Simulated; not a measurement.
# MgVCl2O (model structure) sheet: optical absorption, part 2 of 2

Aim: how much light one layer of MgVCl2O (model structure) absorbs, and at which energies. The structure is a model built here, which may or may not match a known phase.

DFT, PBE+U, plane-wave PAW, default files, scalar-relativistic, independent-particle optical response without local fields.

So far: Starting point; Relaxation.

### 3. Ground state and bands

The self-consistent density comes first; it also tells whether there is a gap, which decides the occupations and the need for a Drude term.

This step: DFT, PBE+U, plane-wave PAW, default files, scalar-relativistic, ground state.

The cell differs from the one that the last finished run ended in (c 30.716 → 18.280 Å).

input.yaml reads:

```yaml
crystal:
  lattice:
    - [4.3067857736, -0.0001586082, 0.0]
    - [0.0001454578, 3.9231054777, 0.0]
    - [0.0, 0.0, 18.28]
  atoms:
    - { symbol: V, position: [1.1068e-05, 0.500116762, 0.5], spin: 2.0 }
    - { symbol: Cl, position: [1.10639e-05, 0.000116466, 0.4102158601] }
    - { symbol: Cl, position: [1.10721e-05, 0.000117058, 0.5897841399] }
    - { symbol: Mg, position: [0.500011068, 0.000116762, 0.5] }
    - { symbol: O, position: [0.500011068, 0.500116762, 0.5] }
magnetization:
  spin_polarized: true
kpoints:
  mp_grid: { grid: [6, 7, 1] }
  band_path:
    path:
      - [0.0, 0.0, 0.0]
      - [-0.5, 0.0, 0.0]
      - [-0.5, -0.5, 0.0]
      - [0.0, -0.5, 0.0]
      - [0.0, 0.0, 0.0]
      - [-0.5, -0.5, 0.0]
    npoints: 12
scf:
  occupations: { method: fermi_dirac, width: 0.05 }
  n_extra_bands: 10
hamiltonian:
  xc: pbe
  pseudopotentials: { kind: paw }
  hubbard: [{ species: V, l: d, u_eff: 3.25 }]
output:
  forces: true
  stress: true
  populations: true
  write_bands: true
```

Launch:

```
dft run input.yaml --threads 4 --pin off --max-ram 8192MiB --backend cpu --events-out ev --progress --plain --runs-dir out
```

Numbers of over 12 decimals in the logs are rounded to 6 here.

Log:

```text
Warning: the atoms were moved onto the symmetric positions of the space group found under crystal.symmetry.tolerance 1.0e-5 (fractional; no operation is sought that the atoms, as they stand in a round, miss by more than twice it, and no atom is moved by as much as it), and the run uses the moved positions. Before a round's move an operation carried an atom to 2.32e-6 Å from where it should land, the largest such dist [...]
[...]
Crystal: 5 atoms, lattice volume = 308.858 Å³
Basis set: ecut = 420 eV, 6031 PW (Γ), exchange–correlation on 60×54×250 points (8 copies of the dense FFT grid, shifted against one another)
Bands: 32, of which v1, the nominal top of the filled ones, is band 22 counted from 1 (21 counted from 0)
Symmetry: 8 space group operations
[...]
k-points: 16 of 42
[...]
Starting moments: Σ|m| = 2 μB on 1 of 5 sites
[...]
SCF iter   1: F=—  HF=-7567.449792 eV  |F-HF|=—  |Δ(HF+E_count)|=         —  Δρ=3.27e-2 (↑3.27e-2 ↓2.70e-2)  dr2=9.72e0  dr2_m=6.95e-1  M=3.000 μB ∫|m|=3.165 μB  β_m=1.00  ethr=3.10e-3  ⟨swp⟩=10.1  Hψ=5817  notcnv=0  defer=9
[...]
SCF iter  15: F=-7566.897750 eV  HF=-7566.897750 eV  |F-HF|=1.74e-9  |Δ(HF+E_count)|=   3.54e-8  Δρ=8.74e-7 (↑8.74e-7 ↓6.30e-7)  dr2=5.10e-10  dr2_m=1.41e-9  M=3.000 μB ∫|m|=3.122 μB  ethr=8.85e-11  ⟨swp⟩=3.4  Hψ=3441  notcnv=0
SCF 1 converged in 15 iterations: F = -7566.897750 eV  dr2 = 5.10e-10
[...]
NSCF: frozen V_eff on 61 k-points
SCF converged after 15 iterations
an eigenvalue changed by more than its tolerance at an iteration that met the thresholds in force, so the SCF went on 1 time: the last check found none over its tolerance
Magnetization: 3.0000 μB (23.0000 up, 20.0000 down)
Absolute magnetization: 3.1219 μB (∫|ρ↑−ρ↓|, with the PAW one-centre terms)
[...]
Per-site moments (μB) at R_I (Å): [(2.243021, 0.888275), (-0.003113, 1.055017), (-0.003113, 1.055017), (0.0021566, 0.809141), (0.032288, 0.809141)]
Free energy (F): -7566.897750 eV
[...]
Internal energy: -7566.897750 eV  (E = F + TS)
E sigma→0 (E₀):  -7566.897750 eV
Fermi energy:    -0.437914 eV
[...]
--- Forces (eV/Å), atoms counted from 1 ---
  atom   1  V      0.00000000     0.00000000     0.00000000
  atom   2  Cl    -0.00000000     0.00000000     0.00009976
  atom   3  Cl    -0.00000000    -0.00000000    -0.00009976
  atom   4  Mg     0.00000000    -0.00000000     0.00000000
  atom   5  O      0.00000000     0.00000000     0.00000000
  max |Σ_I F_I| component: 4.07e-20 eV/Å
--- Stress (GPa, compression-positive) ---
        0.006730      -0.000000      -0.000000
       -0.000000       0.006100       0.000000
       -0.000000       0.000000      -0.000140
  P = ⅓ Tr σ = 0.0042 GPa (0.042 kbar)
--- Band table (eV; the first three rows and the last of 32) ---
  k-point 0 ↑: bands = [... 18 lower, -4.2813, -4.1117, -3.7686, -3.2728, -2.8690, 0.8902, 1.0562, 1.1664, ... 6 higher]
  k-point 1 ↑: bands = [... 18 lower, -4.5007, -3.9924, -3.5543, -3.1911, -2.9670, 0.9881, 1.0290, 1.3329, ... 6 higher]
  k-point 2 ↑: bands = [... 18 lower, -4.7972, -3.8122, -3.2658, -3.2377, -3.2105, 0.8841, 1.1288, 2.1337, ... 6 higher]
  k-point 15 ↓: bands = [... 18 lower, -4.7328, -4.1948, 2.2686, 2.3313, 2.4764, 3.1912, 3.5066, 3.6831, ... 6 higher]
Occupation matrices written to <dir>
--- Löwdin populations: 5 sites ---
  site symbol       q [e]    m [muB]
     0      V     12.0552     2.9488
     1     Cl      7.4965    -0.0115
     2     Cl      7.4965    -0.0115
     3     Mg      8.4360     0.0015
     4      O      7.2295     0.0357
  spilling = 0.006654 (of n_electrons = 43.000000)
```

Wall time 12 s (4 threads of Intel Xeon Platinum 8488C (Sapphire Rapids), shared host); peak memory 1.2 GiB; 46 s of CPU time.

Numbers from this step:

* free energy: -7566.8977 eV
* Fermi energy: -0.4379 eV
* gap by band count: 2.614 eV
* magnetization: 3.000 μB
* absolute magnetization: 3.122 μB
* site moments: 2.243, -0.003113, -0.003113, 0.002157, 0.03229 μB
* electrons: 43
* symmetry operations: 8
* gap on the k-mesh: 2.614 eV
* gap on the path: 2.614 eV

There is a gap, 2.61 eV on the path, so no carriers' term is needed.

Both spins together. Electronic bands along the path, in eV, zero at the Fermi level; v1 is the highest filled band, c1 the lowest empty one:

```csv
point,v4,v3,v2,v1,c1,c2,c3,c4
Γ,-3.57,-3.33,-2.83,-2.43,1.33,1.49,1.50,1.60
halfway,-3.26,-2.81,-2.45,-1.88,1.61,1.80,2.21,2.45
X,-3.11,-2.79,-1.83,-1.29,1.62,2.05,2.30,2.86
halfway,-3.41,-2.79,-1.90,-1.29,1.36,2.43,2.62,2.77
S,-3.80,-3.01,-1.92,-1.30,1.46,2.45,2.68,2.80
halfway,-3.49,-3.02,-2.37,-1.88,1.45,2.12,2.48,2.62
Y,-3.19,-3.04,-3.04,-2.63,1.44,1.61,2.18,2.55
halfway,-3.33,-2.89,-2.77,-2.71,1.32,1.55,2.24,2.31
Γ,-3.57,-3.33,-2.83,-2.43,1.33,1.49,1.50,1.60
halfway,-3.33,-2.82,-2.43,-1.89,1.34,2.12,2.53,2.58
S,-3.80,-3.01,-1.92,-1.30,1.46,2.45,2.68,2.80
```

### 4. Spectrum

The spectrum is a sum over vertical transitions between filled and empty bands at the fixed density, so many empty bands are needed.

This step: DFT, PBE+U, plane-wave PAW, default files, scalar-relativistic, independent-particle optical response without local fields.

input.yaml, the sections that differ from step 3:

```yaml
kpoints:
  mp_grid: { grid: [6, 7, 1] }
scf:
  occupations: { method: gaussian, width: 0.02 }
output:
  optics:
    e_range: [0, 12]
    de: 0.05
    sigma: 0.1
    nscf_kmesh: { grid: [10, 10, 1] }
    bands: { spectra_wanted_up_to: 12 }
# crystal, magnetization, hamiltonian: as in step 3
```

Log:

```text
[...]
Crystal: 5 atoms, lattice volume = 308.858 Å³
Basis set: ecut = 420 eV, 6031 PW (Γ)
Bands: 28, of which v1, the nominal top of the filled ones, is band 22 counted from 1 (21 counted from 0)
Symmetry: 8 space group operations
[...]
k-points: 16 of 42
[...]
Starting moments: Σ|m| = 2 μB on 1 of 5 sites
[...]
SCF iter   1: F=—  HF=-7567.447955 eV  |F-HF|=—  |Δ(HF+E_count)|=         —  Δρ=3.28e-2 (↑3.28e-2 ↓2.70e-2)  dr2=9.71e0  dr2_m=7.01e-1  M=3.000 μB ∫|m|=3.166 μB  β_m=1.00  ethr=3.10e-3  ⟨swp⟩=11.2  Hψ=5116  notcnv=0
[...]
SCF iter   9: F=—  HF=-7566.888158 eV  |F-HF|=—  |Δ(HF+E_count)|=   9.48e-3  Δρ=1.81e-4 (↑1.81e-4 ↓1.30e-4)  dr2=9.60e-6  dr2_m=6.66e-5  M=3.000 μB ∫|m|=3.138 μB  β_m=0.30  ethr=1.97e-7  ⟨swp⟩=2.5  Hψ=1539  notcnv=0  defer=45
[...]
spin-set hold released at iteration 9 (settled: charge residual and site-moment steps within their bounds): the magnetisation degrees of freedom join the quasi-Newton model from the next iteration; the mixer history was flushed
SCF iter  10: F=—  HF=-7566.893026 eV  |F-HF|=—  |Δ(HF+E_count)|=   4.87e-3  Δρ=1.79e-4 (↑1.79e-4 ↓1.07e-4)  dr2=1.64e-5  dr2_m=5.62e-5  M=3.000 μB ∫|m|=3.134 μB  β_m=0.65  ethr=2.23e-8  ⟨swp⟩=2.8  Hψ=1689  notcnv=0  defer=45
[...]
SCF iter  19: F=-7566.898223 eV  HF=-7566.898223 eV  |F-HF|=1.27e-11  |Δ(HF+E_count)|=  2.82e-11  Δρ=2.73e-8 (↑2.45e-8 ↓2.73e-8)  dr2=2.25e-12  dr2_m=1.25e-12  M=3.000 μB ∫|m|=3.122 μB  ethr=1.00e-12  ⟨swp⟩=11.8  Hψ=4037  notcnv=0
SCF 1 converged in 19 iterations: F = -7566.898223 eV  dr2 = 2.25e-12
[...]
output.optics: what the bands over the 67 summed would add to eps1, eps2 and the energy-loss function is held between a lower and an upper bound (9 Lanczos steps). eps1, eps2 and their loss function (loss_summed_bands) are given on every row as the summed bands alone make them. Along an axis, on a row where the two bounds hold the loss function to about 1 % of the greater of itself and 0.5 % of |1/eps|, its cell (loss_completed) is given, with the completed eps1 and eps2 that it is formed of (a cell that is left empty reads nan in the table and null in the record). The two bounds hold it so along every axis on all 241 rows up to 12.000 eV. [rest of the remark cut]
SCF converged after 19 iterations
Magnetization: 3.0000 μB (23.0000 up, 20.0000 down)
Absolute magnetization: 3.1219 μB (∫|ρ↑−ρ↓|, with the PAW one-centre terms)
[...]
Per-site moments (μB) at R_I (Å): [(2.243052, 0.888275), (-0.00311852, 1.055017), (-0.00311852, 1.055017), (0.00215675, 0.809141), (0.032292, 0.809141)]
Free energy (F): -7566.898223 eV
[...]
Internal energy: -7566.898223 eV  (E = F + TS)
E sigma→0 (E₀):  -7566.898223 eV
Fermi energy:    -0.423038 eV
[...]
--- Band table (eV; the first three rows and the last of 32) ---
  k-point 0 ↑: bands = [... 18 lower, -4.2813, -4.1115, -3.7687, -3.2729, -2.8691, 0.8906, 1.0568, 1.1662, ... 2 higher]
  k-point 1 ↑: bands = [... 18 lower, -4.5007, -3.9922, -3.5544, -3.1912, -2.9672, 0.9879, 1.0300, 1.3330, ... 2 higher]
  k-point 2 ↑: bands = [... 18 lower, -4.7972, -3.8120, -3.2659, -3.2378, -3.2106, 0.8839, 1.1298, 2.1338, ... 2 higher]
  k-point 15 ↓: bands = [... 18 lower, -4.7326, -4.1946, 2.2686, 2.3311, 2.4765, 3.1912, 3.5070, 3.6830, ... 2 higher]
Occupation matrices written to <dir>
```

Run time: 68 s. Hardware: 4 threads; peak memory 2.4 GiB.

This step gave:

| Quantity | Value |
| --- | --- |
| site moments | 2.243, -0.003119, -0.003119, 0.002157, 0.03229 μB |
| static polarisability along x | 1.161 Å |
| onset (0.5 % absorbance, or the direct gap if higher) | 4.529 eV |
| strongest absorbance peak | 11.38 eV |
| peak absorbance | 13.70 % |
| least direct gap on the mesh | 2.659 eV |
| bands summed | 67 |
| spectra valid up to | 16.42 eV |
| program's estimate of the k-sum error in Im epsilon | 0.07 % |
| electrons in the f-sum | 20.98 |

The absorbance of the free sheet has structure finer than the step of the table below, so its rows give means over 0.25 eV, whole bins alone (the curve runs from 0 to 12 eV). Peaks (eV: height): E ∥ x 6.950: 10.1, 9.100: 12.7, 9.850: 10.2, 11.400: 13.7; E ∥ y 6.200: 9.44, 7.400: 14.6, 8.400: 15.1, 11.250: 12.1.

The absorbance of the free sheet by photon energy; means over each step:

```csv
photon energy (eV),E ∥ x (%),E ∥ y (%)
2.25,0,0
2.50,0.00355,3.5e-4
2.75,0.0318,0.0107
3.00,0.0174,0.0274
3.25,0.00578,0.0383
3.50,0.00207,0.0465
3.75,6.1e-4,0.0515
4.00,0.00157,0.0745
4.25,0.0958,0.376
4.50,0.436,1.01
4.75,0.271,1.07
5.00,0.267,1.45
5.25,1.68,1.09
5.50,3.42,0.479
5.75,3.92,1.88
6.00,5.43,4.71
6.25,6.23,8.22
6.50,6.86,4.32
6.75,9.54,4.01
7.00,9.14,7.74
7.25,5.38,11.7
7.50,5.39,12.4
7.75,5.79,8.64
8.00,5.95,8.39
8.25,6.86,12.1
8.50,7.63,14.3
8.75,11.4,10.6
9.00,12.4,8.13
9.25,10.3,7.91
9.50,8.43,8.34
9.75,9.69,7.13
10.00,9.19,7.19
10.25,8.63,7.09
10.50,8.63,8.39
10.75,9.41,8.84
11.00,10.2,10.1
11.25,11.8,11.8
11.50,12.5,10.8
11.75,10.6,10.6
```

The Im polarisability per area has structure finer than the step of the table below, so its rows give means over 0.25 eV, whole bins alone (the curve runs from 0 to 12 eV). Peaks (eV: height): E ∥ x 6.150: 1.85, 6.950: 2.55, 8.800: 2.62, 9.850: 1.81, 11.400: 2.19; E ∥ y 6.200: 2.65, 7.350: 3.66, 8.400: 3.36, 11.250: 1.93.

The Im polarisability per area by photon energy; means over each step:

```csv
photon energy (eV),E ∥ x (Å),E ∥ y (Å)
2.25,0,0
2.50,0.00214,2.1e-4
2.75,0.0181,0.00602
3.00,0.00923,0.0143
3.25,0.00282,0.0185
3.50,9.4e-4,0.0209
3.75,2.6e-4,0.0216
4.00,6.1e-4,0.0292
4.25,0.0349,0.138
4.50,0.152,0.358
4.75,0.0908,0.355
5.00,0.0838,0.462
5.25,0.510,0.331
5.50,1.01,0.138
5.75,1.12,0.523
6.00,1.51,1.30
6.25,1.68,2.27
6.50,1.79,1.10
6.75,2.46,0.974
7.00,2.27,1.89
7.25,1.24,2.89
7.50,1.19,3.00
7.75,1.25,1.92
8.00,1.24,1.80
8.25,1.41,2.65
8.50,1.53,3.10
8.75,2.32,2.15
9.00,2.47,1.55
9.25,1.96,1.46
9.50,1.53,1.51
9.75,1.73,1.24
10.00,1.60,1.22
10.25,1.45,1.17
10.50,1.42,1.37
10.75,1.52,1.42
11.00,1.62,1.61
11.25,1.88,1.87
11.50,1.96,1.67
11.75,1.58,1.59
```

Table of Re polarisability per area by photon energy:

```csv
photon energy (eV),E ∥ x (Å),E ∥ y (Å)
0.0,1.16,1.19
0.5,1.17,1.19
1.0,1.18,1.21
1.5,1.20,1.23
2.0,1.23,1.26
2.5,1.29,1.32
3.0,1.33,1.39
3.5,1.43,1.48
4.0,1.58,1.66
4.5,1.80,1.72
5.0,2.13,1.76
5.5,2.36,2.08
6.0,2.37,3.03
6.5,2.17,1.42
7.0,0.381,2.66
7.5,0.932,0.368
8.0,1.15,1.23
8.5,1.34,-0.0612
9.0,0.620,-0.285
9.5,0.192,-0.160
10.0,-0.0716,0.0957
10.5,0.225,0.357
11.0,0.191,0.341
11.5,-0.464,-0.314
12.0,-0.607,-0.526
```

### 5. Summary of results

```yaml
gap_on_the_path: 2.61 eV
static_polarisability_along_x: 1.16 Å
onset_0p5_absorbance_or_the_direct_gap_if_higher: 4.53 eV
strongest_absorbance_peak: 11.4 eV
peak_absorbance: 13.7 %
```

**Reading.** At this level (PBE+U, independent particles) the MgVCl2O sheet has a static in-plane polarisability of 1.16 Å and absorbs 0.0 % of green light at normal incidence (E ∥ x). The absorbance passes 0.5 % only at 4.53 eV, 1.87 eV above the least direct gap: the lowest transitions are weak or forbidden for this polarisation, or few states take part. In the base run the highest peak of the absorbance is 13.7 % of normally incident light, at 11.38 eV (E ∥ x, up to 12 eV). Excitons and phonon-assisted transitions are missing, and so are local fields. In the base run ε includes the program's bounded estimate of what the bands above those summed add. The magnetic state comes from one start and need not be the lowest. In the base run the cell is 18.3 Å high, and the in-plane polarisability is (ε − 1) times that height over 4π; a run in another cell uses its own height.

[Logs are printed without paths, hosts, clocks, repeated set-up lines and the standing remarks that a program may print on its own settings, such as how far it seeks lower states.]

[Hosts, paths, dates, database ids (printed as entryN), source tags and the programs' standing remarks are cut or masked in the printed files.]
